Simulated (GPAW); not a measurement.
**Se K ELNES/XANES of Cu2Se (Berzelianite, F-43m) from DFT**

What does one-electron theory with a core hole give for the Se K edge of Cu2Se (Berzelianite, F-43m)?

Program: GPAW 26.7.0. Level of theory: X-ray absorption from dipole matrix elements to empty bands, plane-wave PAW PBE. Results are calculated unless marked as measured.

The database entry behind the starting cell is an old determination (1945), so it need not match the best structure at ambient conditions.

### 1. Set-up

The structure is cubic, space group F-43m (No. 216). Conventional cell: a = 5.840 Å, b = 5.840 Å, c = 5.840 Å, α = 90.00°, β = 90.00°, γ = 90.00°. Nearest to Se lie 10 Cu at 2.53 to 2.92 Å. Nearest to Cu lie 4 Cu at 2.53 Å and 6 Se at 2.92 Å. Cu has 4 Se at 2.53 Å and 4 Cu at 2.53 Å nearest. Farther neighbours and most contacts between anions are not listed.

### 2. Ground state of the crystal

The ground state comes first: it tells whether the system has a gap, which decides how the excited electron is treated.

scf.py

```python
import numpy as np
from ase import Atoms
from ase.parallel import parprint, paropen
from gpaw import GPAW, PW, FermiDirac, Mixer, MixerDif, setup_paths
from gpaw.test import gen
setup_paths.insert(0, '.')
gen('Se', name='nch1s', xcname='PBE', corehole=(1, 0, 0), write_xml=True)
from gpaw.mpi import world
world.barrier()

atoms = Atoms('SeCu2',
    cell=[[0, 2.92, 2.92],
     [2.92, 0, 2.92],
     [2.92, 2.92, 0]],
    scaled_positions=[[0, 0, 0],
     [0.5, 0.5, 0.5],
     [0.75, 0.75, 0.75]],
    pbc=True)
atoms.calc = calc = GPAW(legacy_gpaw=True, mode=PW(430, force_complex_dtype=True), xc='PBE', setups={0: 'nch1s'},
    kpts={'size': (7, 7, 7), 'gamma': True}, occupations=FermiDirac(0.05),
    charge=0, mixer=Mixer(0.1, 5, 50), maxiter=150,
    convergence={'density': 0.0001, 'eigenstates': 1e-6}, txt='scf.txt')
energy = atoms.get_potential_energy() + calc.get_reference_energy()
ef = calc.get_fermi_level()
out = dict(energy=energy, fermi=ef, forces=atoms.get_forces().tolist())
parprint(f'all-electron energy {energy:.4f} eV, Fermi level {ef:.4f} eV')
ev = np.array([[calc.get_eigenvalues(k, s) for k in range(len(calc.get_ibz_k_points()))] for s in range(calc.get_number_of_spins())])
out['homo'], out['lumo'], out['counts'] = ev[ev < ef].max(), ev[ev > ef].min(), sorted(set((ev < ef).sum((0, 2)).tolist()))
out['filled'] = (ev[:, 0] < ef).sum(1).tolist()
import json
with paropen('out.json', 'w') as f:
    json.dump(out, f)
```

Command:

```sh
$ OMP_NUM_THREADS=1 mpirun -n 4 gpaw python scf.py
```

Numbers of over 12 decimals in the logs are rounded to 6 here.

What it wrote:

```text
Input parameters:
  convergence: {density: 0.0001,
                eigenstates: 1e-06}
  kpts: {gamma: True,
         size: (7, 7, 7)}
  maxiter: 150
  mixer: {backend: pulay,
          beta: 0.1,
          method: separate,
          nmaxold: 5,
          weight: 50}
  mode: {ecut: 430.0,
         force_complex_dtype: True,
         name: pw}
  occupations: {fixmagmom: False,
                name: fermi-dirac,
                width: 0.05}
  setups: {0: nch1s}
  xc: PBE

Initialize ...

[... PAW data sets ...]

Reference energy: -156146.436659  # eV

Spin-paired calculation

[... convergence settings ...]
Symmetries present (total): 24
  [... symmetry matrices ...]

343 k-points: 7 x 7 x 7 Monkhorst-Pack grid
20 k-points in the irreducible part of the Brillouin zone
       k-points in crystal coordinates                weights
   0:     0.00000000    0.00000000    0.00000000          1/343
   1:     0.14285714    0.14285714    0.00000000          6/343
   2:     0.14285714    0.14285714    0.14285714          8/343
   3:     0.28571429    0.14285714    0.14285714         12/343
   4:     0.28571429    0.28571429    0.00000000          6/343
   5:     0.28571429    0.28571429    0.14285714         24/343
   6:     0.28571429    0.28571429    0.28571429          8/343
   7:     0.42857143   -0.28571429   -0.28571429         12/343
   8:     0.42857143    0.28571429   -0.42857143         48/343
   9:     0.42857143    0.28571429   -0.28571429         24/343
          ...
  19:     0.42857143    0.42857143    0.42857143          8/343

Wave functions: Plane wave expansion
  Cutoff energy: 430.000 eV
  Number of coefficients (min, max): 965, 1018
  Pulay-stress correction: 0.000000 eV/Ang^3 (de/decut=0.000000)
  Using FFTW library
  Wavefunction extrapolation:
    Improved wavefunction reuse through dual PAW basis

Occupation numbers: Fermi-Dirac:
  width: 0.0500  # eV

Eigensolver
   Davidson(niter=2)

Densities:
  Coarse grid: 20*20*20 grid
  Fine grid: 40*40*40 grid
  Total Charge: 0.000000

Density mixing:
  Method: separate
  Backend: pulay
  Linear mixing parameter: 0.1
  old densities: 5
  Width of damping distribution: 1.1
  Damping of long wavelength oscillations: 50

[... Hamiltonian set-up ...]
Number of atoms: 3
Number of atomic orbitals: 22
Number of bands in calculation: 21
Number of valence electrons: 28
Bands to converge: occupied

... initialized

Initializing position-dependent things.

Density initialized from atomic densities
Creating initial wave functions:
  21 bands from LCAO basis set

                     Cu

                Cu

       Se

Atomic positions and initial magnetic moments

Positions:
   0 Se     0.000000    0.000000    0.000000    ( 0.0000,  0.0000,  0.0000)
   1 Cu     2.920000    2.920000    2.920000    ( 0.0000,  0.0000,  0.0000)
   2 Cu     4.380000    4.380000    4.380000    ( 0.0000,  0.0000,  0.0000)

Unit cell:
           periodic     x           y           z      points  spacing
  1. axis:    yes    0.000000    2.920000    2.920000    20     0.1686
  2. axis:    yes    2.920000    0.000000    2.920000    20     0.1686
  3. axis:    yes    2.920000    2.920000    0.000000    20     0.1686

  Lengths:   4.129504   4.129504   4.129504
  Angles:   60.000000  60.000000  60.000000

Effective grid spacing dv^(1/3) = 0.1839

iter:   1   -11.725814
iter:   2   -10.827753   -1.72  -1.34
iter:   3   -10.602987   -1.76  -1.52
iter:   4   -10.590569   -2.63  -1.67
iter:   5   -10.579132   -3.31  -1.96
iter:   6   -10.577966c  -4.01  -2.89
iter:   7   -10.578538c  -3.88  -2.91
iter:   8   -10.577753c  -4.25  -3.11
iter:   9   -10.577772c  -5.78  -3.78
iter:  10   -10.577751c  -6.55c -3.93
iter:  11   -10.577732c  -6.00  -4.00
iter:  12   -10.577732c  -7.47c -4.39c

Converged after 12 iterations.

Dipole moment: (2.318271, 2.318271, 2.318271) |e|*Ang

Energy contributions relative to reference atoms: (reference = -156146.436659)

Kinetic:        -10.343034
Potential:       +6.751236
External:        +0.000000
XC:              -7.224733
Entropy (-ST):   -0.005085
Local:           +0.241341
SIC:             +0.000000
--------------------------
Free energy:    -10.580274
Extrapolated:   -10.577732

Showing only first 2 kpts
 Kpt  Band  Eigenvalues  Occupancy
  0    12      6.53939    1.97650
  0    13      6.53939    1.97649
  0    14      6.53939    1.97649
  0    15     12.12744    0.00000

  1    12      6.30971    1.99976
  1    13      6.30971    1.99976
  1    14      7.57218    0.00000
  1    15     10.90904    0.00000

Fermi level: 6.76099

No gap
No difference between direct/indirect transitions

Forces in eV/Ang:
  0 Se   -0.00000    0.00000   -0.00000
  1 Cu    0.00000   -0.00000   -0.00000
  2 Cu   -0.00000    0.00000   -0.00000
Scalar-relativistic atomic PBE calculation for Se (Selenium, Z=34)
Core hole in 1s state (1s occupation: 2.0)
600 radial gridpoints.
|------------------------------------------------|
|------------------------------------------------|
[... the atom generator's iteration count ...]

Energy contributions:
-------------------------
Kinetic:    +2477.789467
XC:           -87.790224
Potential:  -4819.259293
-------------------------
Total:      -2429.260050

state      eigenvalue         ekin         rmax
-----------------------------------------------
1s^2.0 :  -459.242753   587.200225        0.029
2s^2.0 :   -59.035804   114.329805        0.165
2p^6.0 :   -51.951958   111.151680        0.132
3s^2.0 :    -7.842399    26.895981        0.502
3p^6.0 :    -5.622421    24.303443        0.500
3d^10.0:    -1.952373    19.200755        0.453
4s^2.0 :    -0.634914     3.625453        1.511
4p^4.0 :    -0.239319     2.237064        1.809
-----------------------------------------------
(units: Bohr and Hartree)

Generating PAW setup
Kinetic energy of the core from tauc = 2492.234147824692
Cutoffs:
rc(s)=1.600
rc(p)=1.900
rc(d)=1.600
rc(vbar)=1.440
rc(comp)=1.600
rc(nct)=1.900

Kinetic energy of the core states: 2461.590304
Charge: 0.0
Core electrons: 28.0
Valence electrons: 6.0
Pseudo-core charge: 1.078259
Shape function alpha=3.906
Pseudo-electron charge 7.368440
state    eigenvalue         norm
--------------------------------
4s(2) :    -0.634914     1.091049
*s    :     0.365086
4p(4) :    -0.239319     1.027021
*p    :     0.760681
*d    :     0.000000
--------------------------------

Diagonalizing with gridspacing h=0.050

state   all-electron     PAW
-------------------------------
4s:      -0.634914    -0.635422
4p:      -0.239319    -0.239692
*d:                    0.039336
*f:                    0.072876
-------------------------------
all-electron energy -156157.0144 eV, Fermi level 6.7610 eV
```

Wall time 5.8 s (4 MPI ranks of AMD EPYC 7R43, shared host); peak memory 0.16 GiB.

The mesh shows no gap, so the system is treated as a metal and the core electron is put at the Fermi level (neutral cell).

### 3. Spectrum without a core hole, Se atom 1

This cheap baseline ignores the attraction of the hole: it shows the absorber's empty states as they are in the ground state. The data set with a hole of occupation 0 only carries the core orbital.

The absorber has 4 Cu at 2.53 Å and 6 Cu at 2.92 Å (10-fold, site symmetry -43m).

xas.py

```python
import numpy as np
from ase import Atoms
from ase.parallel import parprint, paropen
from gpaw import GPAW, PW, FermiDirac, Mixer, MixerDif, setup_paths
from gpaw.test import gen
setup_paths.insert(0, '.')
gen('Se', name='nch1s', xcname='PBE', corehole=(1, 0, 0), write_xml=True)
from gpaw.mpi import world
world.barrier()

atoms = Atoms('SeCu2',
    cell=[[0, 2.92, 2.92],
     [2.92, 0, 2.92],
     [2.92, 2.92, 0]],
    scaled_positions=[[0, 0, 0],
     [0.5, 0.5, 0.5],
     [0.75, 0.75, 0.75]],
    pbc=True)
atoms.calc = calc = GPAW(legacy_gpaw=True, mode=PW(430, force_complex_dtype=True), xc='PBE', setups={0: 'nch1s'},
    kpts={'size': (10, 10, 10), 'gamma': True}, occupations=FermiDirac(0.1),
    charge=0, mixer=Mixer(0.1, 5, 50), maxiter=150,
    convergence={'density': 0.0001, 'eigenstates': 1e-6}, txt='scf.txt')
energy = atoms.get_potential_energy() + calc.get_reference_energy()
ef = calc.get_fermi_level()
out = dict(energy=energy, fermi=ef, forces=atoms.get_forces().tolist())
parprint(f'all-electron energy {energy:.4f} eV, Fermi level {ef:.4f} eV')
ev = np.array([[calc.get_eigenvalues(k, s) for k in range(len(calc.get_ibz_k_points()))] for s in range(calc.get_number_of_spins())])
out['homo'], out['lumo'], out['counts'] = ev[ev < ef].max(), ev[ev > ef].min(), sorted(set((ev < ef).sum((0, 2)).tolist()))
out['filled'] = (ev[:, 0] < ef).sum(1).tolist()

from ase.units import Ha
from gpaw.xas import dipole_matrix_elements
nb = int(calc.get_number_of_electrons() / 2) + 33
top = nb
nscf = calc.fixed_density(kpts={'size': (8, 8, 8), 'gamma': True},
    convergence={'eigenstates': 1.0}, txt='nscf.txt')
nscf.diagonalize_full_hamiltonian(nbands=nb)
cell = atoms.cell.array
ops = [cell.T @ U.T @ np.linalg.inv(cell.T) for U in nscf.wfs.kd.symmetry.op_scc]
E = np.arange(-25, 34, 0.1)
fwhm = np.interp(E, [4, 25], [2.33, 3.5])
Y, X, zero, highest = 0, 0, 1e9, 1e9
for spin in range(nscf.get_number_of_spins()):
    wfs = nscf.wfs
    mine = wfs.bd.get_slice()  # this rank's bands
    A = dipole_matrix_elements(wfs.setups[0])
    eps = np.zeros((wfs.kd.nibzkpts, nb))
    d = np.zeros((3, A.shape[1], wfs.kd.nibzkpts, nb), complex)
    for kpt in wfs.kpt_u:
        if kpt.s == spin and 0 in kpt.P_ani:
            eps[kpt.k, mine] = kpt.eps_n * Ha
            d[:, :, kpt.k, mine] = (kpt.weight * wfs.nspins / 2) ** 0.5 * np.inner(A, kpt.P_ani[0])
    world.sum(eps)
    world.sum(d)
    T = np.einsum('amkn,bmkn->abkn', d, d.conj()).real
    T = sum(np.einsum('ai,ijkn,bj->abkn', R, T, R) for R in ops) / len(ops)
    empty = eps > ef
    zero, highest = min(zero, eps[empty].min()), min(highest, eps[:, top - 1].min())
    lines = [(eps, T, empty)] if spin == 0 else lines + [(eps, T, empty)]
for eps, T, empty in lines:
    f = np.einsum('aakn->akn', T).reshape(3, -1)
    x = eps.ravel() - zero
    w = np.interp(x, E, fwhm) / 2.35482
    g = np.exp(-0.5 * ((E[:, None] - x) / w) ** 2) / (w * (2 * np.pi) ** 0.5)
    Y = Y + (f * empty.ravel()) @ g.T
    X = X + (f * ~empty.ravel()) @ g.T
out.update(E=E.round(2).tolist(), xas=Y.tolist(), xes=X.tolist(), zero=zero, valid=highest - zero, nk=len(eps), nb=nb)
for i in range(0, len(E), 10):
    parprint(f'{E[i]:7.2f}', *(f'{v:10.3e}' for v in Y[:, i]))
import json
with paropen('out.json', 'w') as f:
    json.dump(out, f)
```

Command:

```sh
$ OMP_NUM_THREADS=1 mpirun -n 4 gpaw python xas.py
```

What it wrote:

```text
Input parameters:
  convergence: {density: 0.0001,
                eigenstates: 1e-06}
  kpts: {gamma: True,
         size: (10, 10, 10)}
  maxiter: 150
  mixer: {backend: pulay,
          beta: 0.1,
          method: separate,
          nmaxold: 5,
          weight: 50}
  mode: {ecut: 430.0,
         force_complex_dtype: True,
         name: pw}
  occupations: {fixmagmom: False,
                name: fermi-dirac,
[...]
*p    :     0.760681
*d    :     0.000000
--------------------------------

Diagonalizing with gridspacing h=0.050

state   all-electron     PAW
-------------------------------
4s:      -0.634914    -0.635422
4p:      -0.239319    -0.239692
*d:                    0.039336
*f:                    0.072876
-------------------------------
all-electron energy -156157.0210 eV, Fermi level 6.8372 eV
[...]
32.00  9.220e-08  9.220e-08  9.220e-08
  33.00  8.784e-08  8.784e-08  8.784e-08
[key lines of the parts left out:]
Converged after 10 iterations.
Dipole moment: (2.318735, 2.318735, 2.318735) |e|*Ang
Free energy:    -10.592593
Fermi level: 6.83723
```

The job ended after 16 s (4 MPI ranks; peak memory 0.3 GiB).

The Se K spectrum, Se atom 1, no core hole (energy from the lowest empty level; intensity scaled to a mean of 1 over the first 20 eV):

```
E (eV)  intensity
  -2.0       0.01
  -1.5       0.03
  -1.0       0.09
  -0.5       0.19
   0.0       0.35
   0.5       0.54
   1.0       0.74
   1.5       0.90
   2.0       1.04
   2.5       1.20
   3.0       1.39
   3.5       1.61
   4.0       1.81
   4.5       1.95
   5.0       2.00
   5.5       1.95
   6.0       1.84
   6.5       1.69
   7.0       1.52
   7.5       1.32
   8.0       1.08
   8.5       0.83
   9.0       0.63
   9.5       0.51
  10.0       0.46
  10.5       0.46
  11.0       0.50
  11.5       0.55
  12.0       0.62
  12.5       0.69
  13.0       0.76
  13.5       0.82
  14.0       0.87
  14.5       0.90
  15.0       0.91
  15.5       0.92
  16.0       0.91
  16.5       0.89
  17.0       0.86
  17.5       0.81
  18.0       0.75
  18.5       0.70
  19.0       0.68
  19.5       0.68
  20.0       0.71
  20.5       0.75
  21.0       0.79
  21.5       0.83
  22.0       0.86
  22.5       0.88
  23.0       0.90
  23.5       0.91
  24.0       0.92
  24.5       0.93
  25.0       0.93
  25.5       0.92
  26.0       0.89
  26.5       0.86
  27.0       0.82
  27.5       0.81
  28.0       0.81
  28.5       0.85
  29.0       0.90
  29.5       0.95
  30.0       0.99
  30.5       0.99
  31.0       0.97
  31.5       0.93
  32.0       0.88
```

Main maxima below 30 eV (height): 5.0 eV (2.00), 15.4 eV (0.92) and 24.8 eV (0.94). A K edge sees empty p states on the absorber.

The same matrix elements for filled bands give the Se K emission of Se atom 1 (ground-state approximation; energy from the lowest empty level, largest value 1):

```
E (eV)  emission
-24.00      0.00
-23.25      0.00
-22.50      0.00
-21.75      0.00
-21.00      0.00
-20.25      0.00
-19.50      0.00
-18.75      0.00
-18.00      0.00
-17.25      0.00
-16.50      0.00
-15.75      0.00
-15.00      0.00
-14.25      0.00
-13.50      0.00
-12.75      0.00
-12.00      0.00
-11.25      0.00
-10.50      0.00
 -9.75      0.00
 -9.00      0.01
 -8.25      0.06
 -7.50      0.20
 -6.75      0.43
 -6.00      0.71
 -5.25      0.95
 -4.50      0.97
 -3.75      0.72
 -3.00      0.47
 -2.25      0.43
 -1.50      0.49
 -0.75      0.49
  0.00      0.34
  0.75      0.15
  1.50      0.04
  2.25      0.01
  3.00      0.00
```

Emission maxima: -4.8 eV (1.00) and -1.0 eV (0.51).

### 4. Reference energy of the supercell

The photon energy needs a difference of total energies, so the cell and mesh of the coming hole run are first run without a hole.

Changes to scf.py since step 2:

```diff
@@ -10,12 +10,21 @@
 
-atoms = Atoms('SeCu2',
-    cell=[[0, 2.92, 2.92],
-     [2.92, 0, 2.92],
-     [2.92, 2.92, 0]],
+atoms = Atoms('Se4Cu8',
+    cell=[[0, 0, 5.84],
+     [5.84, 0, 0],
+     [0, 5.84, 0]],
     scaled_positions=[[0, 0, 0],
+     [0, 0.5, 0.5],
+     [0.5, 0.5, 0],
+     [0.5, 0, 0.5],
      [0.5, 0.5, 0.5],
-     [0.75, 0.75, 0.75]],
+     [0.5, 0, 0],
+     [0, 0, 0.5],
+     [0, 0.5, 0],
+     [0.75, 0.75, 0.75],
+     [0.75, 0.25, 0.25],
+     [0.25, 0.25, 0.75],
+     [0.25, 0.75, 0.25]],
     pbc=True)
 atoms.calc = calc = GPAW(legacy_gpaw=True, mode=PW(430, force_complex_dtype=True), xc='PBE', setups={0: 'nch1s'},
-    kpts={'size': (7, 7, 7), 'gamma': True}, occupations=FermiDirac(0.05),
+    kpts={'size': (4, 4, 4), 'gamma': True}, occupations=FermiDirac(0.1),
     charge=0, mixer=Mixer(0.1, 5, 50), maxiter=150,
```

Command:

```sh
$ OMP_NUM_THREADS=1 mpirun -n 4 gpaw python scf.py
```

What it wrote:

```text
Input parameters:
  convergence: {density: 0.0001,
                eigenstates: 1e-06}
  kpts: {gamma: True,
         size: (4, 4, 4)}
  maxiter: 150
  mixer: {backend: pulay,
          beta: 0.1,
          method: separate,
          nmaxold: 5,
          weight: 50}
  mode: {ecut: 430.0,
         force_complex_dtype: True,
         name: pw}
  occupations: {fixmagmom: False,
                name: fermi-dirac,
[...]
4s(2) :    -0.634914     1.091049
*s    :     0.365086
4p(4) :    -0.239319     1.027021
*p    :     0.760681
*d    :     0.000000
--------------------------------

Diagonalizing with gridspacing h=0.050

state   all-electron     PAW
-------------------------------
4s:      -0.634914    -0.635422
4p:      -0.239319    -0.239692
*d:                    0.039336
*f:                    0.072876
-------------------------------
all-electron energy -624628.0871 eV, Fermi level 6.8275 eV
[key lines of the parts left out:]
Converged after 12 iterations.
Dipole moment: (-0.000000, -0.000000, -0.000000) |e|*Ang
Free energy:    -42.375967
Fermi level: 6.82749
```

Wall time 16 s (4 MPI ranks); peak memory 0.22 GiB; 62 s of CPU time.

Reference energy: -624628.087 eV with the cores included.

(Part 1 of 2 ends here.)

[Banner, clock and machine lines of the logs are left out without a mark of their own.]

[Logs are printed without paths, hosts, clocks, repeated set-up lines and the standing remarks that a program may print on its own settings, such as how far it seeks lower states.]

[Hosts, paths, dates, database ids (printed as entryN), source tags and the programs' standing remarks are cut or masked in the printed files.]

[Lists of maxima count a maximum above −3 eV only where it reaches 4 % of the highest in the window and stands out from its surroundings by 2 % of it (1.5 % where it reaches 55 %); shoulders and weaker maxima are passed over, and of the rest the first, up to two pre-edge ones and the few strongest are named.]
